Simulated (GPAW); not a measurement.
## Cost against accuracy in the optics of SiC (Moissanite)

Aim: to see which settings the spectrum of SiC (Moissanite) depends on, and what each costs.

Method: DFT, PBE, plane-wave PAW (GPAW data sets), scalar-relativistic, RPA, optical limit, in GPAW 26.7.0.

Most raw output is cut from this account.

**1. The structure**

It takes space group P6_3mc (No. 186, hexagonal). Conventional cell: a = 3.076 Å, b = 3.076 Å, c = 5.048 Å, α = 90.00°, β = 90.00°, γ = 120.00°. Nearest to Si lie 4 C at 1.87 to 1.94 Å. Nearest to C lie 4 Si at 1.87 to 1.94 Å. Farther neighbours are not listed.

Structure file:

```xyz
4
Lattice="3.0760 0.0000 0.0000 -1.5380 2.6639 0.0000 0.0000 0.0000 5.0480" Properties=species:S:1:pos:R:3 pbc="T T T"
Si    1.5380    0.8880    2.5240
Si    0.0000    1.7759    0.0000
C     1.5380    0.8880    4.4675
C     0.0000    1.7759    1.9435
```

**2. Bands for the response**

At the fixed density, many empty bands are solved on the mesh of the response, since the spectrum sums over them.

This step: DFT, PBE, plane-wave PAW (GPAW data sets), scalar-relativistic, bands at fixed density (GPAW 26.7.0).

File nscf.py:

```python
from ase.dft.bandgap import bandgap
from gpaw import GPAW, FermiDirac

calc = GPAW('gs.gpw').fixed_density(kpts={'size': (12, 12, 7), 'gamma': True}, nbands=39, convergence={'bands': 33},
                                    occupations=FermiDirac(0.001), txt='nscf.txt')
print('gap (eV)', bandgap(calc, output=None)[0])
print('direct gap (eV)', bandgap(calc, direct=True, output=None)[0])
print('top band over the Fermi level (eV)', min(calc.get_eigenvalues(kpt=k)[32] for k in range(len(calc.get_ibz_k_points()))) - calc.get_fermi_level())
calc.write('full.gpw', mode='all')
```

Command:

```
$ OMP_NUM_THREADS=1 python nscf.py
```

Run time: 2.2 min. Hardware: 1 thread of Arm Neoverse V1, shared host; peak memory 0.28 GiB.

Numbers from this step:

* gap on the k-mesh: 2.314 eV
* direct gap on the mesh: 4.070 eV

**3. Dielectric function, RPA**

Local fields let the induced charge screen the field inside the cell, which as a rule lowers ε, most along directions where the density is uneven.

This step: DFT, PBE, plane-wave PAW (GPAW data sets), scalar-relativistic, RPA, optical limit (GPAW 26.7.0).

File df.py:

```python
from gpaw.response.df import DielectricFunction

df = DielectricFunction('full.gpw', frequencies={'type': 'nonlinear', 'domega0': 0.03, 'omega2': 8},
                        ecut=70,
                        eta=0.12,
                        nbands=33,
                        txt='df.txt')
for direction in ['x', 'z']:
    df.get_dielectric_function(xc='RPA', direction=direction, filename=f'df_{direction}.csv')
```

Command:

```
$ OMP_NUM_THREADS=1 python df.py
```

The job ended after 14 s (1 thread; peak memory 0.29 GiB).

Numbers from this step:

```
electronic dielectric constant ε∞, mean over x, y and z (by symmetry where fewer were run) : 6.757
main peak of Im epsilon, first axis                                                        : 6.274 eV
```

The Im ε has structure finer than the step of the table below, so its rows give means over 0.5 eV, whole bins alone (the curve runs from 0 to 14.0 eV). Peaks (eV: height): E ∥ x 6.28: 16.6, 7.38: 15.7; E ∥ z 5.22: 11.6, 5.82: 13.7, 6.33: 15.8.

Values under the direct gap are tails of Lorentzian lines. Table of Im ε by photon energy; means over each step:

```
photon energy (eV)   E ∥ x   E ∥ z
               0.5  0.0121  0.0156
               1.0  0.0250  0.0324
               1.5  0.0397  0.0520
               2.0  0.0575  0.0767
               2.5  0.0807   0.110
               3.0   0.113   0.161
               3.5   0.164   0.247
               4.0   0.256   0.436
               4.5   0.545    1.32
               5.0    1.83    7.00
               5.5    4.53    10.3
               6.0    12.2    13.2
               6.5    14.4    14.9
               7.0    13.9    14.5
               7.5    13.5    13.6
               8.0    10.7    11.1
               8.5    9.90    8.54
               9.0    9.68    7.95
               9.5    6.80    5.92
              10.0    5.75    5.05
              10.5    4.94    4.30
              11.0    4.71    3.79
              11.5    3.44    2.80
              12.0    3.05    3.06
              12.5    2.26    2.55
              13.0    2.30    2.36
              13.5    2.11    1.80
```

**4. Scissors of 0.25 eV**

A scissors shift moves all empty bands up rigidly, as a cheap stand-in for the quasiparticle correction.

df.py: that of step 3 with these lines changed.

```diff
@@ -6,2 +6,3 @@
                         nbands=33,
+                        eshift=0.25,
                         txt='df.txt')
```

Command:

```
$ OMP_NUM_THREADS=1 python df.py
```

Wall time 14 s (1 thread); peak memory 0.29 GiB.

This step gave:

* electronic dielectric constant ε∞, mean over x, y and z (by symmetry where fewer were run): 6.577
* main peak of Im epsilon, first axis: 6.522 eV

The Im ε, E ∥ x has structure finer than the step of the table below, so its rows give means over 0.25 eV, whole bins alone (the curve runs from 0 to 14.0 eV). Peaks (eV: height): base run 6.282: 16.6, 7.381: 15.7; scissors of 0.25 eV 6.548: 16.5, 7.612: 15.8.

The runs together, line E ∥ x. Im ε, E ∥ x against photon energy; means over each step:

```csv
photon energy (eV),base run,scissors of 0.25 eV
0.25,0.00599,0.00539
0.50,0.0121,0.0109
0.75,0.0183,0.0165
1.00,0.0250,0.0224
1.25,0.0320,0.0286
1.50,0.0396,0.0353
1.75,0.0480,0.0427
2.00,0.0574,0.0509
2.25,0.0681,0.0601
2.50,0.0804,0.0705
2.75,0.0951,0.0828
3.00,0.113,0.0972
3.25,0.135,0.115
3.50,0.163,0.137
3.75,0.200,0.164
4.00,0.252,0.201
4.25,0.337,0.254
4.50,0.507,0.339
4.75,1.00,0.508
5.00,1.79,1.01
5.25,3.03,1.79
5.50,4.36,3.03
5.75,7.27,4.36
6.00,12.1,7.27
6.25,16.0,12.2
6.50,14.1,16.0
6.75,13.4,14.1
7.00,13.7,13.4
7.25,15.2,13.7
7.50,13.5,15.2
7.75,11.2,13.6
8.00,10.6,11.3
8.25,10.5,10.6
8.50,9.88,10.5
8.75,9.78,9.88
9.00,9.81,9.78
9.25,8.51,9.84
9.50,6.50,8.53
9.75,6.22,6.49
10.00,5.91,6.23
10.25,4.87,5.93
10.50,4.93,4.86
10.75,5.07,4.94
11.00,4.81,5.08
11.25,3.94,4.81
11.50,3.42,3.95
11.75,3.30,3.41
12.00,3.13,3.31
12.25,2.50,3.14
12.50,2.23,2.51
12.75,2.22,2.23
13.00,2.37,2.22
13.25,2.19,2.38
13.50,2.10,2.19
13.75,2.04,2.10
```

ε∞ goes from 6.76 to 6.58 and the main peak goes from 6.27 to 6.52 eV, at about the same cost with the bands' step included (this step alone took 14 s, against 14 s).

**5. Scissors of 0.5 eV**

df.py: that of step 4 with these lines changed.

```diff
@@ -6,3 +6,3 @@
                         nbands=33,
-                        eshift=0.25,
+                        eshift=0.5,
                         txt='df.txt')
```

Command:

```
$ OMP_NUM_THREADS=1 python df.py
```

Wall time 14 s (1 thread); peak memory 0.29 GiB.

Numbers from this step:

- electronic dielectric constant ε∞, mean over x, y and z (by symmetry where fewer were run): 6.407
- main peak of Im epsilon, first axis: 6.771 eV

The Im ε, E ∥ x has structure finer than the step of the table below, so its rows give means over 0.25 eV, whole bins alone (the curve runs from 0 to 14.0 eV). Peaks (eV: height): base run 6.282: 16.6, 7.381: 15.7; scissors of 0.5 eV 6.765: 16.6, 7.847: 15.8.

The runs together, line E ∥ x. Table of Im ε, E ∥ x by photon energy; means over each step:

```
photon energy (eV)  base run  scissors of 0.5 eV
              0.25   0.00599             0.00487
              0.50    0.0121             0.00980
              0.75    0.0183              0.0149
              1.00    0.0250              0.0202
              1.25    0.0320              0.0257
              1.50    0.0396              0.0317
              1.75    0.0480              0.0382
              2.00    0.0574              0.0453
              2.25    0.0681              0.0533
              2.50    0.0804              0.0623
              2.75    0.0951              0.0727
              3.00     0.113              0.0847
              3.25     0.135              0.0991
              3.50     0.163               0.117
              3.75     0.200               0.138
              4.00     0.252               0.166
              4.25     0.337               0.203
              4.50     0.507               0.256
              4.75      1.00               0.340
              5.00      1.79               0.508
              5.25      3.03                1.01
              5.50      4.36                1.79
              5.75      7.27                3.03
              6.00      12.1                4.36
              6.25      16.0                7.31
              6.50      14.1                12.2
              6.75      13.4                16.0
              7.00      13.7                14.1
              7.25      15.2                13.4
              7.50      13.5                13.7
              7.75      11.2                15.2
              8.00      10.6                13.5
              8.25      10.5                11.3
              8.50      9.88                10.6
              8.75      9.78                10.5
              9.00      9.81                9.89
              9.25      8.51                9.79
              9.50      6.50                9.84
              9.75      6.22                8.52
             10.00      5.91                6.51
             10.25      4.87                6.23
             10.50      4.93                5.92
             10.75      5.07                4.88
             11.00      4.81                4.94
             11.25      3.94                5.09
             11.50      3.42                4.82
             11.75      3.30                3.96
             12.00      3.13                3.42
             12.25      2.50                3.31
             12.50      2.23                3.14
             12.75      2.22                2.52
             13.00      2.37                2.23
             13.25      2.19                2.23
             13.50      2.10                2.38
             13.75      2.04                2.20
```

ε∞ goes from 6.76 to 6.41 and the main peak goes from 6.27 to 6.77 eV, at about the same cost with the bands' step included (this step alone took 14 s, against 14 s).

**6. Scissors of 0.75 eV**

The gap is opened by hand; the transitions move up and the static response falls.

df.py: that of step 5 with these lines changed.

```diff
@@ -6,3 +6,3 @@
                         nbands=33,
-                        eshift=0.5,
+                        eshift=0.75,
                         txt='df.txt')
```

Command:

```
$ OMP_NUM_THREADS=1 python df.py
```

Elapsed: 14 s, on 1 thread; peak memory 0.29 GiB.

Read-outs, printed or worked out from the files:

| Item | Value |
| --- | --- |
| electronic dielectric constant ε∞, mean over x, y and z (by symmetry where fewer were run) | 6.249 |
| main peak of Im epsilon, first axis | 7.024 eV |

The Im ε, E ∥ x has structure finer than the step of the table below, so its rows give means over 0.25 eV, whole bins alone (the curve runs from 0 to 14.0 eV). Peaks (eV: height): base run 6.282: 16.6, 7.381: 15.7; scissors of 0.75 eV 7.041: 16.6, 8.087: 15.7.

The runs together, line E ∥ x. Im ε, E ∥ x against photon energy; means over each step:

| photon energy (eV) | base run | scissors of 0.75 eV |
| --- | --- | --- |
| 0.25 | 0.00599 | 0.00442 |
| 0.50 | 0.0121 | 0.00888 |
| 0.75 | 0.0183 | 0.0135 |
| 1.00 | 0.0250 | 0.0182 |
| 1.25 | 0.0320 | 0.0232 |
| 1.50 | 0.0396 | 0.0286 |
| 1.75 | 0.0480 | 0.0344 |
| 2.00 | 0.0574 | 0.0407 |
| 2.25 | 0.0681 | 0.0476 |
| 2.50 | 0.0804 | 0.0554 |
| 2.75 | 0.0951 | 0.0643 |
| 3.00 | 0.113 | 0.0745 |
| 3.25 | 0.135 | 0.0865 |
| 3.50 | 0.163 | 0.101 |
| 3.75 | 0.200 | 0.118 |
| 4.00 | 0.252 | 0.140 |
| 4.25 | 0.337 | 0.167 |
| 4.50 | 0.507 | 0.204 |
| 4.75 | 1.00 | 0.257 |
| 5.00 | 1.79 | 0.341 |
| 5.25 | 3.03 | 0.511 |
| 5.50 | 4.36 | 1.01 |
| 5.75 | 7.27 | 1.80 |
| 6.00 | 12.1 | 3.03 |
| 6.25 | 16.0 | 4.38 |
| 6.50 | 14.1 | 7.30 |
| 6.75 | 13.4 | 12.1 |
| 7.00 | 13.7 | 16.0 |
| 7.25 | 15.2 | 14.1 |
| 7.50 | 13.5 | 13.4 |
| 7.75 | 11.2 | 13.7 |
| 8.00 | 10.6 | 15.2 |
| 8.25 | 10.5 | 13.5 |
| 8.50 | 9.88 | 11.3 |
| 8.75 | 9.78 | 10.6 |
| 9.00 | 9.81 | 10.5 |
| 9.25 | 8.51 | 9.90 |
| 9.50 | 6.50 | 9.81 |
| 9.75 | 6.22 | 9.85 |
| 10.00 | 5.91 | 8.52 |
| 10.25 | 4.87 | 6.53 |
| 10.50 | 4.93 | 6.25 |
| 10.75 | 5.07 | 5.94 |
| 11.00 | 4.81 | 4.88 |
| 11.25 | 3.94 | 4.95 |
| 11.50 | 3.42 | 5.09 |
| 11.75 | 3.30 | 4.83 |
| 12.00 | 3.13 | 3.96 |
| 12.25 | 2.50 | 3.42 |
| 12.50 | 2.23 | 3.32 |
| 12.75 | 2.22 | 3.15 |
| 13.00 | 2.37 | 2.52 |
| 13.25 | 2.19 | 2.24 |
| 13.50 | 2.10 | 2.23 |
| 13.75 | 2.04 | 2.38 |

ε∞ goes from 6.76 to 6.25 and the main peak goes from 6.27 to 7.02 eV, at about the same cost with the bands' step included (this step alone took 14 s, against 14 s).

**7. Scissors of 1 eV**

df.py: that of step 6 with these lines changed.

```diff
@@ -6,3 +6,3 @@
                         nbands=33,
-                        eshift=0.75,
+                        eshift=1,
                         txt='df.txt')
```

Command:

```
$ OMP_NUM_THREADS=1 python df.py
```

Elapsed: 14 s, on 1 thread; peak memory 0.29 GiB.

This step gave:

```
electronic dielectric constant ε∞, mean over x, y and z (by symmetry where fewer were run) : 6.099
main peak of Im epsilon, first axis                                                        : 7.271 eV
```

The Im ε, E ∥ x has structure finer than the step of the table below, so its rows give means over 0.5 eV, whole bins alone (the curve runs from 0 to 14.0 eV). Peaks (eV: height): base run 6.28: 16.6, 7.38: 15.7; scissors of 1 eV 7.27: 16.6, 8.33: 15.7.

The runs together, line E ∥ x. Table of Im ε, E ∥ x by photon energy; means over each step:

| photon energy (eV) | base run | scissors of 1 eV |
| --- | --- | --- |
| 0.5 | 0.0121 | 0.00809 |
| 1.0 | 0.0250 | 0.0166 |
| 1.5 | 0.0397 | 0.0259 |
| 2.0 | 0.0575 | 0.0367 |
| 2.5 | 0.0807 | 0.0497 |
| 3.0 | 0.113 | 0.0662 |
| 3.5 | 0.164 | 0.0883 |
| 4.0 | 0.256 | 0.120 |
| 4.5 | 0.545 | 0.170 |
| 5.0 | 1.83 | 0.262 |
| 5.5 | 4.53 | 0.552 |
| 6.0 | 12.2 | 1.84 |
| 6.5 | 14.4 | 4.55 |
| 7.0 | 13.9 | 12.2 |
| 7.5 | 13.5 | 14.5 |
| 8.0 | 10.7 | 13.9 |
| 8.5 | 9.90 | 13.5 |
| 9.0 | 9.68 | 10.8 |
| 9.5 | 6.80 | 9.93 |
| 10.0 | 5.75 | 9.72 |
| 10.5 | 4.94 | 6.83 |
| 11.0 | 4.71 | 5.78 |
| 11.5 | 3.44 | 4.97 |
| 12.0 | 3.05 | 4.73 |
| 12.5 | 2.26 | 3.46 |
| 13.0 | 2.30 | 3.07 |
| 13.5 | 2.11 | 2.27 |

ε∞ goes from 6.76 to 6.10 and the main peak goes from 6.27 to 7.27 eV, at about the same cost with the bands' step included (this step alone took 14 s, against 14 s).

**8. Scissors of 1.5 eV**

df.py: that of step 7 with these lines changed.

```diff
@@ -6,3 +6,3 @@
                         nbands=33,
-                        eshift=1,
+                        eshift=1.5,
                         txt='df.txt')
```

Command:

```
$ OMP_NUM_THREADS=1 python df.py
```

Run time: 14 s. Hardware: 1 thread; peak memory 0.29 GiB.

This step gave:

- electronic dielectric constant ε∞, mean over x, y and z (by symmetry where fewer were run): 5.827
- main peak of Im epsilon, first axis: 7.774 eV

The Im ε, E ∥ x has structure finer than the step of the table below, so its rows give means over 0.5 eV, whole bins alone (the curve runs from 0 to 14.0 eV). Peaks (eV: height): base run 6.28: 16.6, 7.38: 15.7; scissors of 1.5 eV 7.79: 16.6, 8.83: 15.7.

The runs together, line E ∥ x. Table of Im ε, E ∥ x by photon energy; means over each step:

| photon energy (eV) | base run | scissors of 1.5 eV |
| --- | --- | --- |
| 0.5 | 0.0121 | 0.00676 |
| 1.0 | 0.0250 | 0.0138 |
| 1.5 | 0.0397 | 0.0215 |
| 2.0 | 0.0575 | 0.0301 |
| 2.5 | 0.0807 | 0.0404 |
| 3.0 | 0.113 | 0.0529 |
| 3.5 | 0.164 | 0.0690 |
| 4.0 | 0.256 | 0.0908 |
| 4.5 | 0.545 | 0.122 |
| 5.0 | 1.83 | 0.172 |
| 5.5 | 4.53 | 0.264 |
| 6.0 | 12.2 | 0.555 |
| 6.5 | 14.4 | 1.84 |
| 7.0 | 13.9 | 4.56 |
| 7.5 | 13.5 | 12.2 |
| 8.0 | 10.7 | 14.5 |
| 8.5 | 9.90 | 14.0 |
| 9.0 | 9.68 | 13.5 |
| 9.5 | 6.80 | 10.8 |
| 10.0 | 5.75 | 9.94 |
| 10.5 | 4.94 | 9.73 |
| 11.0 | 4.71 | 6.84 |
| 11.5 | 3.44 | 5.79 |
| 12.0 | 3.05 | 4.98 |
| 12.5 | 2.26 | 4.74 |
| 13.0 | 2.30 | 3.47 |
| 13.5 | 2.11 | 3.08 |

ε∞ goes from 6.76 to 5.83 and the main peak goes from 6.27 to 7.77 eV, at about the same cost with the bands' step included (this step alone took 14 s, against 14 s).

**9. Cost and result**

Times include the step that made the bands; memory is that of the last step alone.

Times are for 1 thread of Arm Neoverse V1, shared host. Results by setting:

```csv
no.,run,"electronic dielectric constant ε∞, mean over x, y and z (by symmetry where fewer were run)","main peak of Im epsilon, first axis (eV)",time,memory (GiB)
1,"dielectric function, RPA",6.757,6.274,2.5 min,0.29
2,scissors of 0.25 eV,6.577,6.522,2.5 min,0.29
3,scissors of 0.5 eV,6.407,6.771,2.5 min,0.29
4,scissors of 0.75 eV,6.249,7.024,2.5 min,0.29
5,scissors of 1 eV,6.099,7.271,2.5 min,0.29
6,scissors of 1.5 eV,5.827,7.774,2.5 min,0.29
```

**10. Outcome**

- electronic dielectric constant ε∞, mean over x, y and z (by symmetry where fewer were run) (RPA): 6.76
- main peak of Im epsilon, first axis: 6.27 eV

What this shows: ε∞ moves most in “scissors of 1.5 eV” (-14 %), “scissors of 1 eV” (-10 %) and “scissors of 0.75 eV” (-8 %). On the mesh the gap is 2.31 eV and the least direct gap 4.07 eV, so on this mesh the band edges lie at different points. Across the runs of step 9 the electronic dielectric constant ε∞, mean over x, y and z (by symmetry where fewer were run) runs from 5.83 (scissors of 1.5 eV) to 6.76 (dielectric function, RPA). Excitons and phonon-assisted transitions are missing; PBE gaps are as a rule too small, which pulls the onset down and ε∞ up. The sum runs over mesh points, so small or evenly spaced maxima can still be ripples of the mesh.

[Machine, clock and banner lines and Python warnings are left out of the logs.]

[Logs are printed without paths, hosts, clocks, repeated set-up lines and the standing remarks that a program may print on its own settings, such as how far it seeks lower states.]

[Hosts, paths, dates, database ids (printed as entryN), source tags and the programs' standing remarks are cut or masked in the printed files.]
